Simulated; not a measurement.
Related calculations, starting from HgC2S2N2 (C2/m).

Symmetry: C2/m, No. 12, monoclinic system. The conventional cell has a = 10.878 Å, b = 4.042 Å, c = 6.435 Å, α = 90.00°, β = 95.28°, γ = 90.00°. Nearest to Hg lie 2 S at 2.43 Å. Nearest to C lie 1 N at 1.18 Å and 1 S at 1.66 Å. Nearest to S lie 1 C at 1.66 Å and 1 Hg at 2.43 Å. Nearest to N lie 1 C at 1.18 Å. Farther neighbours and most contacts between anions are not listed.

```xyz
7
Lattice="5.4390 -2.0210 0.0000 5.4390 2.0210 0.0000 -0.5922 0.0000 6.4077" Properties=species:S:1:pos:R:3 pbc="T T T"
Hg    0.0000    0.0000    0.0000
C     2.7629    0.0000    1.4311
C     7.5229    0.0000    4.9766
S     1.2430    0.0000    2.0888
S     9.0429    0.0000    4.3189
N     3.8601    0.0000    1.0055
N     6.4257    0.0000    5.4022
```

Geometry: measured cell, ions relaxed with PBE. The runs that relaxed it are not among those shown. Spin-orbit coupling is left out unless a run names it.

Gaps on one mesh (4×4×2 mesh, 587 empty bands, screening to 150 eV, PAW set soft_1 files) as the start is changed. Program: an electronic-structure code.

```tsv
run	exact-exchange fraction	start gap (eV)	G0W0 gap (eV)
PBE	0	2.210	4.016
PBE with 10 % exact exchange	0.1	2.951	4.383
PBE with 35 % exact exchange	0.35	4.886	5.146
PBE with 40 % exact exchange	0.4	5.285	5.279
PBE with 75 % exact exchange	0.75	8.168	6.084
```

Fit the last column against the exact-exchange fraction by a straight line and predict the withheld run, PBE with 60 % exact exchange (exact-exchange fraction = 0.6). How good is the prediction?

Least squares: the means are x = 0.32 and y = 4.982 eV; Σ(x − x̄)(y − ȳ) = 0.9434 and Σ(x − x̄)² = 0.343, so the slope is 2.75.

G0W0: 4.101 +2.7503 x eV, with an r.m.s. residual of 0.073 eV. It predicts 5.752 eV; the run gave 5.762 eV, a miss of +0.010 eV, 0 % of the range of the series. The miss is well under the scatter of the fit, which is partly luck.

With all rows in place the slope between neighbours lies between +2.145 and +3.678, so the series is no line and its intercept is not to be trusted.

The start's gap rises by 7.95 eV per unit and the G0W0 gap by 2.75 eV, 35 % of it: G0W0 removes part of the dependence on its start, not all.

Limits: not at the basis limit; d shell near the gap, gap tends to lie low; no spin-orbit coupling; coarse k mesh.

Measured cost of this study's runs, whether or not they are used above (G0W0, HgC2S2N2, 7 atoms, k-mesh 4×4×2, cutoff 420 eV, 587 empty bands, screening cutoff 150 eV, contour deformation), all on 1 × NVIDIA H100 80GB HBM3 (shared by up to 6 runs) with 2 threads of AMD EPYC 7R13 (Zen 3), shared host:

| level | runs | wall time |
| --- | --- | --- |
| PBE | 1 | 34 s |
| PBE-type hybrid | 5 | 90 s to 2.2 min each |

[Paths, hosts, dates, memory and timing lines, banners, echoed tables and standing remarks are left out of the program output.]

[Logs are printed without paths, hosts, clocks, repeated set-up lines and the standing remarks that a program may print on its own settings, such as how far it seeks lower states.]

[Runs of the session that timed out or met a known fault of the program may be left out.]

[Cells called generated may have been cut or substituted from an entry of the Crystallography Open Database or the Materials Project.]

[Hosts, paths, dates, database ids (printed as entryN), source tags and the programs' standing remarks are cut or masked in the printed files.]
